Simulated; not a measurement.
# MnO (Manganosite): parallel and opposed starts, part 2 of 2

Wanted: the moments of MnO (Manganosite) and the energy of each order that was tried.

Plane-wave spin-polarised DFT; first run at PBEsol with U = 4 eV on Mn d; each input names its own settings.

So far, largest site moment (μB): step 2 (start 1: ferro +) 4.27; step 3 (order 2, typed as antiferro q=(0,1/2,1/2) +−) 4.26; step 4 (start 3: antiferro q=(0,0,1/2) +−) 4.23.

### Step 5. Start 4: antiferro q=(0,1/2,1/2) +−

Level of this step: PBEsol with U = 4 eV on Mn d; plane-wave spin-polarised DFT, collinear, PAW, self-consistent single point; PAW set soft_1.

A self-consistent run from these starting moments shows which magnetic state they lead to.

An open shell under U can end in several orbital states, so this order is run again from the occupation matrices of the lowest run so far.

input.yaml reads:

```yaml
crystal:
  lattice:
    - [0.0, 2.223, 2.223]
    - [4.446, 0.0, 4.446]
    - [4.446, 2.223, 2.223]
  atoms:
    - { symbol: Mn, position: [0.0, 0.0, 0.0], spin: 4.5 }
    - { symbol: Mn, position: [0.0, 0.5, 0.0], spin: -4.5 }
    - { symbol: O, position: [0.5, 0.0, 0.5] }
    - { symbol: O, position: [0.5, 0.5, 0.5] }
magnetization:
  spin_polarized: true
kpoints:
  mp_grid: { grid: [10, 5, 10] }
hamiltonian:
  xc: pbesol
  hubbard:
    occupation_matrices:
      a0_more:
        matrix:
          - [0.9934, 0.0002, 0.0002, 0.0, -0.0003]
          - [0.0002, 0.9962, -0.0001, 0.0003, -0.0001]
          - [0.0002, -0.0001, 0.9962, -0.0003, -0.0001]
          - [0.0, 0.0003, -0.0003, 0.9934, 0.0]
          - [-0.0003, -0.0001, -0.0001, 0.0, 0.9962]
      a0_less:
        matrix:
          - [0.1009, -0.0009, -0.0009, 0.0, 0.0017]
          - [-0.0009, 0.0334, -0.0003, -0.0015, -0.0003]
          - [-0.0009, -0.0003, 0.0334, 0.0015, -0.0003]
          - [0.0, -0.0015, 0.0015, 0.1009, 0.0]
          - [0.0017, -0.0003, -0.0003, 0.0, 0.0334]
    sites:
      - { site: 0, l: d, u_eff: 4.0, starting_ns: [{ spin: up, occupation_matrix: a0_more }, { spin: down, occupation_matrix: a0_less }] }
      - { site: 1, l: d, u_eff: 4.0, starting_ns: [{ spin: up, occupation_matrix: a0_less }, { spin: down, occupation_matrix: a0_more }] }
    projectors: ortho-atomic
  pseudopotentials: { kind: paw, paw: { folder: soft_1 }, xc_functional: pbe }
scf:
  occupations: { method: fermi_dirac, width: 0.05 }
  lower_state_search: "off"
checkpoint:
  write: ground.run
  compress: false
  write_wavefunctions: false
  write_every: 100000
```

On the command line:

```bash
$ dft run input.yaml --threads 4 --pin off --max-ram 8192MiB --backend cpu --events-out ev --progress --plain --runs-dir out
```

Numbers of over 12 decimals in the logs are rounded to 6 here.

Output:

```text
[...]
Crystal: 4 atoms, lattice volume = 43.942 Å³
Basis set: ecut = 420 eV, 855 PW (Γ), FFT grids on a1, a2−a3, −a1+a3
Bands: 31, of which v1, the nominal top of the filled ones, is band 21 counted from 1 (20 counted from 0)
Symmetry: 2 space group operations
k-points: 252 of 500
[...]
Starting moments: Σ|m| = 9 μB on 2 of 4 sites
[...]
Free energy (F): -8857.350108 eV
[...]
Internal energy: -8857.350080 eV  (E = F + TS)
E sigma→0 (E₀):  -8857.350094 eV
Entropy (-TS):   -0.000028 eV (-0.007 meV/atom)
Fermi energy:    12.950016 eV
[...]
--- Specified on-site occupations, and those of the state reported ---
  electrons in the specified blocks: 10.5548 specified, 10.5178 found
[...]
Occupation matrices written to <dir>
[key lines of the parts left out:]
SCF converged after 11 iterations
Magnetization: 0.0000 μB (21.0000 up, 21.0000 down)
```

Run time: 3 s. Hardware: 4 threads of Intel Xeon 6975P-C (Granite Rapids), shared host; peak memory 0.77 GiB; 11 s of CPU time.

The run ends antiferromagnetic, with moments up to 4.26 μB, 24.7 meV an atom below the first run in free energy.

It ends on the same state as the earlier run of this order.

### Step 6. Run 5 (ferro +)

An open shell under U can end in several orbital states, so this order is run again from the occupation matrices of the lowest run so far.

Changes to input.yaml since step 5:

```diff
@@ -3,8 +3,6 @@
     - [0.0, 2.223, 2.223]
-    - [4.446, 0.0, 4.446]
-    - [4.446, 2.223, 2.223]
+    - [2.223, 0.0, 2.223]
+    - [2.223, 2.223, 0.0]
   atoms:
     - { symbol: Mn, position: [0.0, 0.0, 0.0], spin: 4.5 }
-    - { symbol: Mn, position: [0.0, 0.5, 0.0], spin: -4.5 }
-    - { symbol: O, position: [0.5, 0.0, 0.5] }
     - { symbol: O, position: [0.5, 0.5, 0.5] }
@@ -13,3 +11,3 @@
 kpoints:
-  mp_grid: { grid: [10, 5, 10] }
+  mp_grid: { grid: [10, 10, 10] }
 hamiltonian:
@@ -34,3 +32,2 @@
       - { site: 0, l: d, u_eff: 4.0, starting_ns: [{ spin: up, occupation_matrix: a0_more }, { spin: down, occupation_matrix: a0_less }] }
-      - { site: 1, l: d, u_eff: 4.0, starting_ns: [{ spin: up, occupation_matrix: a0_less }, { spin: down, occupation_matrix: a0_more }] }
     projectors: ortho-atomic
```

Output:

```text
[...]
Crystal: 2 atoms, lattice volume = 21.971 Å³
Basis set: ecut = 420 eV, 411 PW (Γ)
Bands: 17, of which v1, the nominal top of the filled ones, is band 11 counted from 1 (10 counted from 0)
Symmetry: 4 space group operations
k-points: 282 of 1000
[...]
Starting moments: Σ|m| = 4.5 μB on 1 of 2 sites
[...]
Free energy (F): -4428.625739 eV
[...]
Internal energy: -4428.625490 eV  (E = F + TS)
E sigma→0 (E₀):  -4428.625615 eV
Entropy (-TS):   -0.000249 eV (-0.125 meV/atom)
Fermi energy:    12.736946 eV
[...]
--- Specified on-site occupations, and those of the state reported ---
  electrons in the specified blocks: 5.2774 specified, 5.2604 found
[...]
Occupation matrices written to <dir>
[key lines of the parts left out:]
SCF converged after 11 iterations
Magnetization: 5.0000 μB (13.0000 up, 8.0000 down)
```

It took 2.1 s on 4 threads; peak memory 0.48 GiB; 7.2 s of CPU time.

The run ends ferromagnetic, with moments up to 4.27 μB.

It ends on the same state as the earlier run of this order.

### Step 7. The states side by side

Lowest of the starts tried; no proof of the ground state. Ranking, by row:

| typed order | final state | order kept | energy over the lowest (meV an atom) | energy (meV a magnetic atom) | largest moment (μB) | net moment (μB a cell) | atoms |
| --- | --- | --- | --- | --- | --- | --- | --- |
| antiferro q=(0,0,1/2) +- | antiferromagnetic | yes | 0 | 0 | 4.227 | 0 | 4 |
| antiferro q=(0,1/2,1/2) +- | antiferromagnetic | yes | 10.29 | 20.58 | 4.257 | 0 | 4 |
| ferro + | ferromagnetic | yes | 34.95 | 69.89 | 4.269 | 5 | 2 |

### Step 8. Check by the couplings

Couplings from a run on the lowest state (constrained moments), the nearest shells, then any above a tenth of the largest J:

| pair | distance (Å) | mean J (meV) | range within the shell (meV) |
| --- | --- | --- | --- |
| Mn–Mn | 3.14 | -3.19 | 0.39 |
| Mn–Mn | 4.45 | -2.32 | 0 |
| Mn–Mn | 5.45 | -0.00595 | 0.012 |
| Mn–Mn | 6.29 | -0.0803 | 0.0088 |
| Mn–Mn | 7.03 | -0.0403 | 0.0067 |
| Mn–Mn | 7.70 | -0.00699 | 0 |
| Mn–Mn | 8.32 | -9.6e-4 | 0 |
| Mn–Mn | 8.89 | 0.00374 | 0 |

With E = −Σ J e·e over ordered pairs, summed pair by pair out to 9.43 Å, the orders cost (meV a magnetic atom):

| typed order | self-consistent | from the couplings |
| --- | --- | --- |
| antiferro q=(0,0,1/2) +- | 0.0 | 0.0 |
| antiferro q=(0,1/2,1/2) +- | 20.6 | 17.3 |
| ferro + | 69.9 | 69.9 |

### Step 9. Results

```
lowest state found                : antiferromagnetic (typed antiferro q=(0,0,1/2) +−)
largest site moment in that state : 4.23 μB
net moment a cell in that state   : 0 μB
next state                        : antiferromagnetic, 20.6 meV a magnetic atom higher
```

In words: Of the runs that finished, the antiferromagnetic state from the start «antiferro q=(0,0,1/2) +−» lies lowest, with moments up to 4.23 μB, 21 meV a magnetic atom below the next, another antiferromagnetic state. The moments on Mn change by no more than 1 % between the orders, so they keep their size. The couplings rank the orders as the self-consistent runs do; the largest miss is 3.32 meV, on an order at 20.6 meV.

To bear in mind: Only 3 distinct end states were reached, which is no proof of the ground state: further patterns and wavevectors are not in the ranking. The cell is a database entry; whether it is the phase that this substance takes at low temperature was not checked, so the results belong to this structure alone. The program's own search for lower states was off in the run that this rests on.

[Logs and program files are shortened in this print: banners, set-up blocks, solver, clock and traceback lines can be left out without a mark of their own.]

[Logs are printed without paths, hosts, clocks, repeated set-up lines and the standing remarks that a program may print on its own settings, such as how far it seeks lower states.]

[Hosts, paths, dates, database ids (printed as entryN), source tags and the programs' standing remarks are cut or masked in the printed files.]

[Where a cell is said to come from a database of computed structures, the database is the Materials Project.]
